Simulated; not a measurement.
## BaSnF6 (R-3): F_i (4-fold void), q = +1

How does the lattice of BaSnF6 (R-3) respond to F_i (4-fold void) at charge +1, and which states lie at the filling edge? The model is a cell of 64 host atoms with 1 F put in.

Calculated with an electronic-structure code; plane-wave PAW DFT, PBEsol; relaxation and single points of a defect supercell at fixed charge in a uniform background.

**1. The structure**

The cell holds 65 atoms: 8 Ba, 8 Sn and 49 F. Cell: a = 9.874 Å, b = 9.874 Å, c = 9.874 Å, α = 97.5°, β = 97.5°, γ = 97.5°. It derives from BaSnF6 (space group R-3). Nearest the centre at fractional (0.370, 0.311, 0.035): F65 at 0.00 Å, F13 at 1.90 Å, F7 at 1.94 Å, F14 at 2.00 Å, F4 at 2.03 Å, Ba49 at 2.22 Å, F40 at 2.27 Å, Sn2 at 2.66 Å. The cell carries charge +1.

Coordinates:

```xyz
65
Lattice="7.4210 4.2845 4.9054 -7.4210 4.2845 4.9054 0.0000 -8.5691 4.9054" Properties=species:S:1:pos:R:3 pbc="T T T"
Ba    0.0000    0.0000    0.0000
Sn    0.0000    0.0000    3.6791
F     0.3280   -1.5173    2.4463
F     1.1500    1.0427    2.4463
F     1.4780   -0.4746    4.9118
F    -1.1500   -1.0427    4.9118
F    -0.3280    1.5173    4.9118
F    -1.4780    0.4746    2.4463
Ba    0.0000   -4.2845    2.4527
Sn    0.0000   -4.2845    6.1318
F     0.3280   -5.8018    4.8990
F     1.1500   -3.2418    4.8990
F     1.4780   -4.7591    7.3646
F    -1.1500   -5.3272    7.3646
F    -0.3280   -2.7673    7.3646
F    -1.4780   -3.8100    4.8990
Ba   -3.7105    2.1423    2.4527
Sn   -3.7105    2.1423    6.1318
F    -3.3825    0.6250    4.8990
F    -2.5605    3.1850    4.8990
F    -2.2325    1.6677    7.3646
F    -4.8605    1.0996    7.3646
F    -4.0385    3.6596    7.3646
F    -5.1885    2.6168    4.8990
Ba   -3.7105   -2.1423    4.9054
Sn   -3.7105   -2.1423    8.5845
F    -3.3825   -3.6596    7.3518
F    -2.5605   -1.0996    7.3518
F    -2.2325   -2.6168    9.8173
F    -4.8605   -3.1850    9.8173
F    -4.0385   -0.6250    9.8173
F    -5.1885   -1.6677    7.3518
Ba    3.7105    2.1423    2.4527
Sn    3.7105    2.1423    6.1318
F     4.0385    0.6250    4.8990
F     4.8605    3.1850    4.8990
F     5.1885    1.6677    7.3646
F     2.5605    1.0996    7.3646
F     3.3825    3.6596    7.3646
F     2.2325    2.6168    4.8990
Ba    3.7105   -2.1423    4.9054
Sn    3.7105   -2.1423    8.5845
F     4.0385   -3.6596    7.3518
F     4.8605   -1.0996    7.3518
F     5.1885   -2.6168    9.8173
F     2.5605   -3.1850    9.8173
F     3.3825   -0.6250    9.8173
F     2.2325   -1.6677    7.3518
Ba    0.0000    4.2845    4.9054
Sn    0.0000    4.2845    8.5845
F     0.3280    2.7673    7.3518
F     1.1500    5.3272    7.3518
F     1.4780    3.8100    9.8173
F    -1.1500    3.2418    9.8173
F    -0.3280    5.8018    9.8173
F    -1.4780    4.7591    7.3518
Ba    0.0000    0.0000    7.3582
Sn    0.0000    0.0000   11.0372
F     0.3280   -1.5173    9.8045
F     1.1500    1.0427    9.8045
F     1.4780   -0.4746   12.2700
F    -1.1500   -1.0427   12.2700
F    -0.3280    1.5173   12.2700
F    -1.4780    0.4746    9.8045
F     0.4366    2.6145    3.5086
```

The host's dielectric constants go in as inputs: (2.44, 2.44, 2.55) for the electrons alone, (10.54, 10.54, 10.08) with the ions, from a response run on this crystal (DFPT, PBEsol) at that run's own cell.

The cell's shortest repeat is 9.9 Å.

**2. Relaxation, PBEsol**

Each atom starts 0.05 Å or so off its site in a random direction. Forces are taken at one point at (¼, ¼, ¼). The cell holds 1 electron fewer than the neutral one, with a uniform background that keeps it neutral on the whole.

The input, qp1.relax/input.yaml:

```yaml
crystal:
  lattice:
    - [3.71051528, 2.14226698, 2.45272063]
    - [-3.71051528, 2.14226698, 2.45272063]
    - [0.0, -4.28453401, 2.45272058]
  atoms:
    - { symbol: Ba, position: [0.0, 0.0, 0.0] }
    - { symbol: Sn, position: [0.5, 0.5, 0.5] }
    - { symbol: F, position: [0.25862019, 0.17021854, 0.56854978] }
    - { symbol: F, position: [0.56854978, 0.25862019, 0.17021854] }
    - { symbol: F, position: [0.82978146, 0.43145022, 0.74137981] }
    - { symbol: F, position: [0.43145022, 0.74137981, 0.82978146] }
    - { symbol: F, position: [0.74137981, 0.82978146, 0.43145022] }
    - { symbol: F, position: [0.17021854, 0.56854978, 0.25862019] }
  supercell: [2, 2, 2]
  defects:
    - { interstitial: { symbol: F, position: [0.369532, 0.310699, 0.035007] } }
total_charge: 1
basis:
  ecutwfc: 420
  xc_grid: 2
hamiltonian:
  xc: pbesol
kpoints:
  mp_grid: { grid: [1, 1, 1], shift: [0.25, 0.25, 0.25] }
scf:
  occupations: { method: fixed }
  max_iter: 60
output:
  forces: true
  charged_corrections:
    epsilon: [2.44, 2.44, 2.55]
    static_epsilon: [10.54, 10.54, 10.08]
relax:
  f_tol: 0.02
  max_steps: 80
  random_displacement: { amplitude: 0.05, seed: 1044 }
checkpoint:
  write: "../qp1.relax.run"
  compress: false
  write_wavefunctions: true
  write_every: 100000
```

Run with:

```console
$ dft run input.yaml --threads 4 --pin off --max-ram 7536MiB --backend cpu --events-out ev --progress --plain --runs-dir out
```

Numbers of over 12 decimals in the logs are rounded to 6 here.

Output:

```text
[... repeated set-up lines and file paths are left out, and long positions are rounded to six places ...]
Engine: dft, aarch64-unknown-linux-gnu
Pseudopotentials: kind: paw
Pseudopotential: Ba, paw, valence charge 10, recommended cutoff 420 eV (normal), Ba.paw
Pseudopotential: Sn, paw, valence charge 14, recommended cutoff 420 eV (normal), Sn.paw
Pseudopotential: F, paw, valence charge 7, recommended cutoff 420 eV (normal), F.paw
Functional definition: PBEsol
  exchange = pbesol_x
  correlation = pbesol_c
Crystal: 65 atoms, lattice volume = 935.830 Å³
Basis set: ecut = 420 eV, 18341 PW (Γ), exchange–correlation on 144×144×144 points (8 copies of the dense FFT grid, shifted against one another)
Bands: 332, of which v1, the nominal top of the filled ones, is band 267 counted from 1 (266 counted from 0)
Symmetry: 1 space group operations
k-points: 1
Non-local potential: Ba, projectors of the file, l = 0: 3, l = 1: 2, l = 2: 2, l = 3: 2
Non-local potential: Sn, projectors of the file, l = 0: 2, l = 1: 2, l = 2: 2, l = 3: 2
Non-local potential: F, projectors of the file, l = 0: 2, l = 1: 2, l = 2: 1
PAW form: soft (Blöchl's): semilocal exchange-correlation on the pseudo side does not see the compensation charge
PAW frozen core: Ba, regenerated for the run's functional, and the local potential with it (the file was generated under x = pbe(κ = 0.804, μ = 0.219515), c = pbe(β = 0.066725))
PAW frozen core: Sn, regenerated for the run's functional, and the local potential with it (the file was generated under x = pbe(κ = 0.804, μ = 0.219515), c = pbe(β = 0.066725))
PAW frozen core: F, regenerated for the run's functional, and the local potential with it (the file was generated under x = pbe(κ = 0.804, μ = 0.219515), c = pbe(β = 0.066725))
PAW one-centre angular grid: Ba, 194 points (default); XC on 64 Gauss nodes
PAW one-centre angular grid: Sn, 590 points (default); XC on 64 Gauss nodes
PAW one-centre angular grid: F, 110 points (default); XC on 64 Gauss nodes
Initial density: superposition of atomic densities (neutral atoms scaled as one to the charged cell's electrons: chi_scale 0, normalization atom), corrected by the library's trained network
Initial wavefunctions: pseudopotential atomic-orbital guess
Functional: x = pbesol(κ = 0.804, μ = 0.123457), c = pbesol(β = 0.046)
SCF iter   1: F=—  HF=-133783.395079 eV  |F-HF|=—  |Δ(HF+E_count)|=         —  Δρ=3.43e-2  dr2=1.09e1  ethr=1.77e-3  ⟨swp⟩=5.0  Hψ=1120  notcnv=0  defer=60
preconditioner: auto → Resta (q_TF=auto, 2.485 Å⁻¹)  ε∞=3.3  [insulator: Δε(μ)=0.537 eV  Ē_g=18.420 eV  n_scr=230 (ndim 8)  ℏωp=28.0 eV  f_vac=0.068  ε∞_Penn≈3.3]
SCF iter   2: F=—  HF=-133783.092027 eV  |F-HF|=—  |Δ(HF+E_count)|=   3.03e-1  Δρ=5.44e-2  dr2=2.77e1  ethr=1.77e-3  ⟨swp⟩=3.0  Hψ=628  notcnv=0  defer=63  recentre
SCF iter   3: F=—  HF=-133781.889554 eV  |F-HF|=—  |Δ(HF+E_count)|=    1.20e0  Δρ=2.41e-2  dr2=4.97e0  ethr=1.77e-3  ⟨swp⟩=3.0  Hψ=623  notcnv=0  defer=60
SCF iter   4: F=—  HF=-133781.293262 eV  |F-HF|=—  |Δ(HF+E_count)|=   5.96e-1  Δρ=2.26e-2  dr2=3.79e0  ethr=9.31e-4  ⟨swp⟩=2.0  Hψ=495  notcnv=0  defer=61
SCF iter   5: F=—  HF=-133781.326071 eV  |F-HF|=—  |Δ(HF+E_count)|=   3.28e-2  Δρ=3.67e-2  dr2=7.91e0  ethr=7.10e-4  ⟨swp⟩=2.0  Hψ=358  notcnv=0  defer=58
SCF iter   6: F=—  HF=-133781.015140 eV  |F-HF|=—  |Δ(HF+E_count)|=   3.11e-1  Δρ=1.75e-2  dr2=1.71e0  ethr=7.10e-4  ⟨swp⟩=2.0  Hψ=278  notcnv=0  defer=59
SCF iter   7: F=—  HF=-133780.879212 eV  |F-HF|=—  |Δ(HF+E_count)|=   1.36e-1  Δρ=2.96e-2  dr2=1.04e1  ethr=3.20e-4  ⟨swp⟩=2.0  Hψ=278  notcnv=0  defer=62  recentre
SCF iter   8: F=—  HF=-133780.990700 eV  |F-HF|=—  |Δ(HF+E_count)|=   1.11e-1  Δρ=1.74e-2  dr2=2.35e0  ethr=3.20e-4  ⟨swp⟩=2.0  Hψ=358  notcnv=0  defer=62
SCF iter   9: F=—  HF=-133780.860844 eV  |F-HF|=—  |Δ(HF+E_count)|=   1.30e-1  Δρ=1.40e-2  dr2=1.23e0  ethr=3.20e-4  ⟨swp⟩=2.0  Hψ=278  notcnv=0  defer=57
SCF iter  10: F=—  HF=-133781.043695 eV  |F-HF|=—  |Δ(HF+E_count)|=   1.83e-1  Δρ=4.26e-2  dr2=2.12e1  ethr=2.29e-4  ⟨swp⟩=1.0  Hψ=356  notcnv=0  defer=57  recentre
SCF iter  11: F=—  HF=-133780.947980 eV  |F-HF|=—  |Δ(HF+E_count)|=   9.57e-2  Δρ=4.04e-2  dr2=1.91e1  ethr=2.29e-4  ⟨swp⟩=1.0  Hψ=276  notcnv=0  defer=56
SCF iter  12: F=—  HF=-133780.815727 eV  |F-HF|=—  |Δ(HF+E_count)|=   1.32e-1  Δρ=1.38e-2  dr2=1.48e0  ethr=2.29e-4  ⟨swp⟩=1.0  Hψ=276  notcnv=0  defer=56
SCF iter  13: F=—  HF=-133780.896120 eV  |F-HF|=—  |Δ(HF+E_count)|=   8.04e-2  Δρ=3.59e-2  dr2=1.48e1  ethr=2.29e-4  ⟨swp⟩=1.0  Hψ=276  notcnv=0  defer=56  recentre
SCF iter  14: F=—  HF=-133780.884654 eV  |F-HF|=—  |Δ(HF+E_count)|=   1.15e-2  Δρ=3.09e-2  dr2=5.28e0  ethr=2.29e-4  ⟨swp⟩=1.0  Hψ=356  notcnv=0  defer=57
SCF iter  15: F=—  HF=-133780.843817 eV  |F-HF|=—  |Δ(HF+E_count)|=   4.08e-2  Δρ=2.85e-2  dr2=4.34e0  ethr=2.29e-4  ⟨swp⟩=1.0  Hψ=276  notcnv=0  defer=56
SCF iter  16: F=—  HF=-133780.810438 eV  |F-HF|=—  |Δ(HF+E_count)|=   3.34e-2  Δρ=1.30e-2  dr2=1.34e0  ethr=2.29e-4  ⟨swp⟩=2.0  Hψ=277  notcnv=0  defer=56
SCF iter  17: F=—  HF=-133780.808993 eV  |F-HF|=—  |Δ(HF+E_count)|=   1.45e-3  Δρ=1.05e-2  dr2=8.97e-1  ethr=2.29e-4  ⟨swp⟩=1.0  Hψ=276  notcnv=0  defer=56
SCF iter  18: F=—  HF=-133780.830183 eV  |F-HF|=—  |Δ(HF+E_count)|=   2.12e-2  Δρ=2.68e-2  dr2=3.03e0  ethr=1.68e-4  ⟨swp⟩=1.0  Hψ=276  notcnv=0  defer=56  recentre
SCF iter  19: F=—  HF=-133780.806604 eV  |F-HF|=—  |Δ(HF+E_count)|=   2.36e-2  Δρ=6.56e-3  dr2=3.44e-1  ethr=1.68e-4  ⟨swp⟩=1.0  Hψ=276  notcnv=0  defer=56
SCF iter  20: F=—  HF=-133780.807593 eV  |F-HF|=—  |Δ(HF+E_count)|=   9.89e-4  Δρ=1.64e-2  dr2=1.76e0  ethr=6.44e-5  ⟨swp⟩=1.0  Hψ=276  notcnv=0  defer=56  recentre
SCF iter  21: F=—  HF=-133780.809450 eV  |F-HF|=—  |Δ(HF+E_count)|=   1.86e-3  Δρ=1.62e-2  dr2=1.77e0  ethr=6.44e-5  ⟨swp⟩=1.0  Hψ=276  notcnv=0  defer=56
SCF iter  22: F=—  HF=-133780.817021 eV  |F-HF|=—  |Δ(HF+E_count)|=   7.57e-3  Δρ=1.69e-2  dr2=1.93e0  ethr=6.44e-5  ⟨swp⟩=1.0  Hψ=276  notcnv=0  defer=56
SCF iter  23: F=—  HF=-133780.815612 eV  |F-HF|=—  |Δ(HF+E_count)|=   1.41e-3  Δρ=1.40e-2  dr2=1.10e0  ethr=6.44e-5  ⟨swp⟩=1.0  Hψ=276  notcnv=0  defer=56
SCF iter  24: F=—  HF=-133780.850478 eV  |F-HF|=—  |Δ(HF+E_count)|=   3.49e-2  Δρ=3.38e-2  dr2=1.40e1  ethr=6.44e-5  ⟨swp⟩=2.0  Hψ=277  notcnv=0  defer=56  recentre
SCF iter  25: F=—  HF=-133780.822586 eV  |F-HF|=—  |Δ(HF+E_count)|=   2.79e-2  Δρ=1.65e-2  dr2=1.84e0  ethr=6.44e-5  ⟨swp⟩=2.0  Hψ=358  notcnv=0  defer=56
SCF iter  26: F=—  HF=-133780.816767 eV  |F-HF|=—  |Δ(HF+E_count)|=   5.82e-3  Δρ=1.25e-2  dr2=8.24e-1  ethr=6.44e-5  ⟨swp⟩=2.0  Hψ=278  notcnv=0  defer=57
[...]
[... the SCF cycles and remarks between the steps are left out from here to the last step ...]
relax step   2: F+E_penalty+E_count = -133782.61129108 eV  Δ(F+E_penalty+E_count) = -1.823e0 eV  max|allowed force component| = 1.616e0 eV/Å  Δτ_max = 0.1948 Å  (35 SCF iters, dr2 threshold 1.00e-4 eV, accepted)
relax step   3: F+E_penalty+E_count = -133783.36013596 eV  Δ(F+E_penalty+E_count) = -7.488e-1 eV  max|allowed force component| = 8.720e-1 eV/Å  Δτ_max = 0.2000 Å  (17 SCF iters, dr2 threshold 1.00e-4 eV, accepted)
relax step   4: F+E_penalty+E_count = -133783.78574523 eV  Δ(F+E_penalty+E_count) = -4.256e-1 eV  max|allowed force component| = 6.013e-1 eV/Å  Δτ_max = 0.1906 Å  (8 SCF iters, dr2 threshold 1.00e-4 eV, accepted)
relax step   5: F+E_penalty+E_count = -133783.86901358 eV  Δ(F+E_penalty+E_count) = -8.327e-2 eV  max|allowed force component| = 4.161e-1 eV/Å  Δτ_max = 0.0680 Å  (7 SCF iters, dr2 threshold 1.00e-4 eV, accepted)
relax step   6: F+E_penalty+E_count = -133783.89634141 eV  Δ(F+E_penalty+E_count) = -2.733e-2 eV  max|allowed force component| = 2.678e-1 eV/Å  Δτ_max = 0.2000 Å  (7 SCF iters, dr2 threshold 8.23e-5 eV, accepted)
relax step   7: F+E_penalty+E_count = -133783.93852001 eV  Δ(F+E_penalty+E_count) = -4.218e-2 eV  max|allowed force component| = 1.479e-1 eV/Å  Δτ_max = 0.0999 Å  (6 SCF iters, dr2 threshold 2.97e-5 eV, accepted)
relax step   8: F+E_penalty+E_count = -133783.94115339 eV  Δ(F+E_penalty+E_count) = -2.633e-3 eV  max|allowed force component| = 1.577e-1 eV/Å  Δτ_max = 0.0424 Å  (6 SCF iters, dr2 threshold 6.66e-6 eV, accepted)
relax step   9: F+E_penalty+E_count = -133783.94798143 eV  Δ(F+E_penalty+E_count) = -6.828e-3 eV  max|allowed force component| = 6.829e-2 eV/Å  Δτ_max = 0.0748 Å  (8 SCF iters, dr2 threshold 7.58e-6 eV, accepted)
relax step  10: F+E_penalty+E_count = -133783.94481119 eV  Δ(F+E_penalty+E_count) = +3.170e-3 eV  max|allowed force component| = 1.644e-1 eV/Å  Δτ_max = 0.0589 Å  (8 SCF iters, dr2 threshold 8.74e-7 eV, rejected (line search))
relax step  11: F+E_penalty+E_count = -133783.95048917 eV  Δ(F+E_penalty+E_count) = -2.508e-3 eV  max|allowed force component| = 2.331e-2 eV/Å  Δτ_max = 0.0294 Å  (10 SCF iters, accepted)
SCF iter   1: F=—  HF=-133783.953461 eV  |F-HF|=—  |Δ(HF+E_count)|=         —  Δρ=3.82e-3  dr2=2.99e-2  ethr=2.66e-5  ⟨swp⟩=5.0  Hψ=729  notcnv=0  defer=63
SCF iter   2: F=—  HF=-133783.953420 eV  |F-HF|=—  |Δ(HF+E_count)|=   4.12e-5  Δρ=2.69e-3  dr2=2.87e-2  ethr=5.60e-6  ⟨swp⟩=3.0  Hψ=627  notcnv=0  defer=63
SCF iter   3: F=—  HF=-133783.951159 eV  |F-HF|=—  |Δ(HF+E_count)|=   2.26e-3  Δρ=1.51e-3  dr2=8.49e-3  ethr=5.38e-6  ⟨swp⟩=3.0  Hψ=546  notcnv=0  defer=60
SCF iter   4: F=—  HF=-133783.950684 eV  |F-HF|=—  |Δ(HF+E_count)|=   4.75e-4  Δρ=6.72e-4  dr2=1.62e-3  ethr=1.59e-6  ⟨swp⟩=2.0  Hψ=277  notcnv=0  defer=57
SCF iter   5: F=—  HF=-133783.950605 eV  |F-HF|=—  |Δ(HF+E_count)|=   7.86e-5  Δρ=1.53e-4  dr2=8.77e-5  ethr=3.03e-7  ⟨swp⟩=2.0  Hψ=544  notcnv=0  defer=56
SCF iter   6: F=—  HF=-133783.951127 eV  |F-HF|=—  |Δ(HF+E_count)|=   5.22e-4  Δρ=1.71e-5  dr2=1.95e-6  ethr=1.64e-8  ⟨swp⟩=2.0  Hψ=439  notcnv=0  defer=56
SCF iter   7: F=—  HF=-133783.951128 eV  |F-HF|=—  |Δ(HF+E_count)|=   4.70e-7  Δρ=5.18e-6  dr2=2.54e-7  ethr=3.66e-10  ⟨swp⟩=2.0  Hψ=525  notcnv=0  defer=56
SCF iter   8: F=—  HF=-133783.951128 eV  |F-HF|=—  |Δ(HF+E_count)|=   1.03e-7  Δρ=5.82e-6  dr2=2.15e-7  ethr=1.87e-11  ⟨swp⟩=5.0  Hψ=1273  notcnv=0
SCF iter   9: F=-133783.951128 eV  HF=-133783.951128 eV  |F-HF|=6.32e-9  |Δ(HF+E_count)|=   3.02e-8  Δρ=1.45e-6  dr2=1.54e-8  ethr=1.87e-11  ⟨swp⟩=3.0  Hψ=1010  notcnv=0
SCF 12 converged in 9 iterations: F = -133783.951128 eV  dr2 = 1.54e-8
relax step  12: F+E_penalty+E_count = -133783.95112781 eV  Δ(F+E_penalty+E_count) = -6.386e-4 eV  max|allowed force component| = 1.082e-2 eV/Å  Δτ_max = 0.0226 Å  (9 SCF iters, accepted)
NSCF: frozen V_eff on 1 k-points
the band table was solved once a step of the walk had ended and its energy, with any forces and stress, was formed, with the checks that follow a solve (1480 applications of the Hamiltonian). They found nothing against the state; [...]
SCF converged after 9 iterations
Free energy (F): -133783.951128 eV
Harris-Foulkes:  -133783.951128 eV  (|F-HF|=6.32e-9)
Internal energy: -133783.951128 eV  (E = F + TS)
E sigma→0 (E₀):  -133783.951128 eV
Fermi energy:    3.474674 eV
--- Per-component energies (eV) ---
  E_band       = -2821.035661
  E_kinetic    = 12947.893961
  E_local      = -40647.832298  (includes V_loc(G=0)·N_el)
  E_nonlocal   = 3861.071992
  E_hartree    = 17159.296499
  E_xc         = -8183.146000
  E_vxc        = -6786.620699  (∫ρ·V_xc dr)
  E_paw        = -83232.865051  (= ΣΔE_a)
  E_vpaw       = -6514.240231  (= ΣTr[D̂ρ^β])
  E_aug_tail   = 0.099153  (compensation charges beyond the density's cutoff)
  E_ewald      = -35694.039255
  E_core_change = 5.569872  (= ΣΔE_core)
  E_smearing   = -0.000000  (= −TS)
  E_closure    = -0.000000  (closes the sum)
  E_deformation_potential = 14.491096  (in the stress; not in F)
  Σ components = -133783.951128   (vs F -133783.951128, Δ=0.00e0)
--- Forces (eV/Å), atoms counted from 1 ---
  atom   1  Ba     0.00188701    -0.00190525    -0.00365937
  atom   2  Sn     0.00552764    -0.01068059    -0.00369352
  [... 1 atom left out ...]
  atom   4  F     -0.00077873    -0.00173327    -0.00013745
  [... 2 atoms left out ...]
  atom   7  F     -0.00632597    -0.00269068     0.00449612
  atom   8  F     -0.00214018     0.00294948    -0.00055301
  [... 1 atom left out ...]
  atom  10  Sn    -0.00296647     0.00035871     0.00974905
  [... 2 atoms left out ...]
  atom  13  F      0.00052847    -0.00012856    -0.00075446
  atom  14  F      0.00639280     0.00255710     0.00154865
  [... 25 atoms left out ...]
  atom  40  F     -0.00598380     0.00208330    -0.00120051
  [... 8 atoms left out ...]
  atom  49  Ba     0.00144056    -0.00286178     0.00215764
  [... 15 atoms left out ...]
  atom  65  F      0.00188787     0.00904540    -0.00666580
  max |Σ_I F_I| component: 3.91e-5 eV/Å
--- Charged-cell corrections in eV (Makov–Payne, q = +1.000 e, ε = [10.540, 10.540, 10.080]) ---
  F (periodic)     = -133783.951128  (uncorrected; the corrections below are reported, never added to it)
  E_corr1          = +0.201651  (monopole, q²α_M/2ε̄L, of the cell on which ε is isotropic)
  F Makov-Payne    = -133783.749477  (F + E_corr1; no measured alignment; for a localised charge, not one spread in a band: unchecked)
  no potential alignment in this run, which stands beside a crystal: run the host's input off dft write-host-input, and read the two finished runs by dft place-levels (neither reads a slab, a wire or a sheet, whose cell leaves a vacuum)
--- Band table (eV) ---
  k-point 0: bands = ["-20.3922", "-19.5069", "-19.4856", "-19.4368", [... 324 left out ...] "15.0162", "15.0646", "15.2176", "15.3264"]
--- Relaxed structure (12 steps of the walk, 11 accepted, 0 SCFs on fresh bases) ---
  F+E_penalty+E_count = -133783.95112781 eV   max|allowed force component| = 1.082e-2 eV/Å
  atoms:
    - { symbol: Ba, position: [-0.005912, -0.006317, -0.003694] }
    - { symbol: Sn, position: [0.238555, 0.228250, 0.261215] }
    [... 1 atom left out ...]
    - { symbol: F, position: [0.265711, 0.095114, 0.103795] }
    [... 2 atoms left out ...]
    - { symbol: F, position: [0.347994, 0.398279, 0.183671] }
    - { symbol: F, position: [0.079936, 0.263648, 0.137221] }
    [... 1 atom left out ...]
    - { symbol: Sn, position: [0.233689, 0.258959, 0.739632] }
    [... 2 atoms left out ...]
    - { symbol: F, position: [0.397031, 0.213743, 0.882935] }
    - { symbol: F, position: [0.169701, 0.364904, 0.891913] }
    [... 25 atoms left out ...]
    - { symbol: F, position: [0.596535, 0.285007, 0.130849] }
    [... 8 atoms left out ...]
    - { symbol: Ba, position: [0.523264, 0.533833, -0.010395] }
    [... 15 atoms left out ...]
    - { symbol: F, position: [0.369061, 0.307755, 0.034374] }
```

Wall time 5.6 min (4 threads of Arm Neoverse V1, shared host); peak memory 2 GiB; 21 min of CPU time.

Relaxation path:

| step | energy less that of the first step (eV) | largest force component (eV/Å) |
| --- | --- | --- |
| 1 | 0.0000 | 3.3822 |
| 2 | -1.8233 | 1.6159 |
| 3 | -2.5722 | 0.8720 |
| 4 | -2.9978 | 0.6013 |
| 5 | -3.0811 | 0.4161 |
| 6 | -3.1084 | 0.2678 |
| 7 | -3.1506 | 0.1479 |
| 8 | -3.1532 | 0.1577 |
| 9 | -3.1600 | 0.0683 |
| 10 | -3.1569 | 0.1644 |
| 11 | -3.1625 | 0.0233 |
| 12 | -3.1632 | 0.0108 |

Relaxation step 10 was tried and not accepted.

The atoms that moved most (Å, from the sites as typed, ahead of the random displacement, the mean shift of all atoms taken out):

| atom | dx | dy | dz | length |
| --- | --- | --- | --- | --- |
| F14 | -0.301 | -0.027 | -0.366 | 0.475 |
| F4 | 0.114 | -0.388 | -0.166 | 0.437 |
| Ba49 | -0.081 | 0.332 | 0.230 | 0.412 |
| F3 | 0.099 | -0.339 | 0.119 | 0.373 |
| F7 | -0.048 | 0.104 | -0.349 | 0.367 |
| Sn2 | 0.074 | -0.240 | -0.107 | 0.273 |
| F16 | -0.040 | 0.189 | -0.152 | 0.246 |
| F8 | 0.112 | -0.180 | -0.087 | 0.230 |

The largest force component ends at 0.0108 eV/Å, within the tolerance of 0.02 eV/Å. The energy fell by 3.16 eV, counted from the randomly displaced start.

Neighbours of F65 at the end:

| atom | distance (Å) |
| --- | --- |
| F7 | 1.674 |
| F13 | 1.728 |
| F40 | 2.374 |
| F4 | 2.433 |
| F14 | 2.439 |
| Ba49 | 2.654 |
| Sn2 | 2.870 |
| Sn10 | 2.991 |

Among the atoms that came to bonding distance: F7–F65 1.67 Å (from 1.94); F13–F65 1.73 Å (from 1.90).

[end of part 1 of 2]

[Logs are printed without paths, hosts, clocks, repeated set-up lines and the standing remarks that a program may print on its own settings, such as how far it seeks lower states.]

[Hosts, paths, dates, database ids (printed as entryN), source tags and the programs' standing remarks are cut or masked in the printed files.]

[A defect's name tells the site on which it was built; relaxed atoms can leave that site.]

[For some hosts the program warned that the k-mesh of the response run may be too coarse for force constants and the static dielectric constant; such warnings are not shown here.]
